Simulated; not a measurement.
## ZrO2 (Cubic zirconia, Fm-3m): energy less the reference against strain, fitted and tested on a withheld row

The database entry behind the starting cell differs from later determinations by our own check (about 0.5 % short), so it need not match the best structure at ambient conditions.

System: ZrO2 (Cubic zirconia, Fm-3m), 2 O and 1 Zr in the cell. From the study “ZrO2 (Cubic zirconia, Fm-3m) under biaxial strain in the (111) plane”.

Method: DFT LDA, scalar-relativistic, plane waves, PAW; PAW set soft_1. Settings shared by all rows: cutoff 420 eV, 8×8×8 k-mesh. The PAW files were made for PBE; the program adapts parts of them to the functional of the run, but their partial waves stay those of PBE, an approximation that was not tested in this session. Only the zone centre was solved, so an instability at another wavevector cannot show here.

Stress is positive in compression; energies are extrapolated to zero smearing, and E0 is that at rest; the axis is the normal of the plane; the edges not held and the atoms are relaxed in each cell.

The table, with one value held back:

```
strain (%)  energy less the reference (meV/atom)
        -4                                 37.43
        -3                                 20.56
        -2                                  8.91
        -1                                  2.19
         0                                  0.00
         1                                     ?
         2                                  8.10
         3                                 17.86
         4                                 31.07
```

**Question.** Choose a law, fit it, and give the withheld energy less the reference (strain = 1 %).

**Law.** Counted from rest, the energy starts with the square of the strain, and a cubic term holds the first anharmonic part. In symbols, E = c2 x² + c3 x³, x in %, with energy less the reference in meV/atom.

**Fit.** Least squares on 7 rows gives c2 = 2.1386 and c3 = -0.049747.

```
strain (%)  computed     fit  computed − fit
        -4     37.43  37.401           0.029
        -3     20.56  20.591          -0.031
        -2      8.91   8.952          -0.042
        -1      2.19   2.188           0.002
         2      8.10   8.156          -0.056
         3     17.86  17.904          -0.044
         4     31.07  31.034           0.036
```

The cubic term is negative, so stretching costs less than compression of the same size.

**Prediction.** At strain = 1 % the law predicts 2.089 meV/atom. The computed value is 2.12 meV/atom, 0.031 above the prediction. The row lies between fitted rows, so this is an interpolation. The miss is about equal to the rms residual of the fit, 0.038.

Measured cost of this study's runs, whether or not they are used above (LDA, ZrO2, 3 atoms, k-mesh 8×8×8, cutoff 420 eV), all on 4 threads of Intel Xeon at 2.50GHz (Skylake/Cascade Lake), shared host:

| run | runs | wall time |
| --- | --- | --- |
| cell relaxation | 10 | 4.2 to 20 s each |
| DFPT phonons | 9 | 23 to 58 s each |

[Logs are printed without paths, hosts, clocks, repeated set-up lines and the standing remarks that a program may print on its own settings, such as how far it seeks lower states.]

[Hosts, paths, dates, database ids (printed as entryN), source tags and the programs' standing remarks are cut or masked in the printed files.]
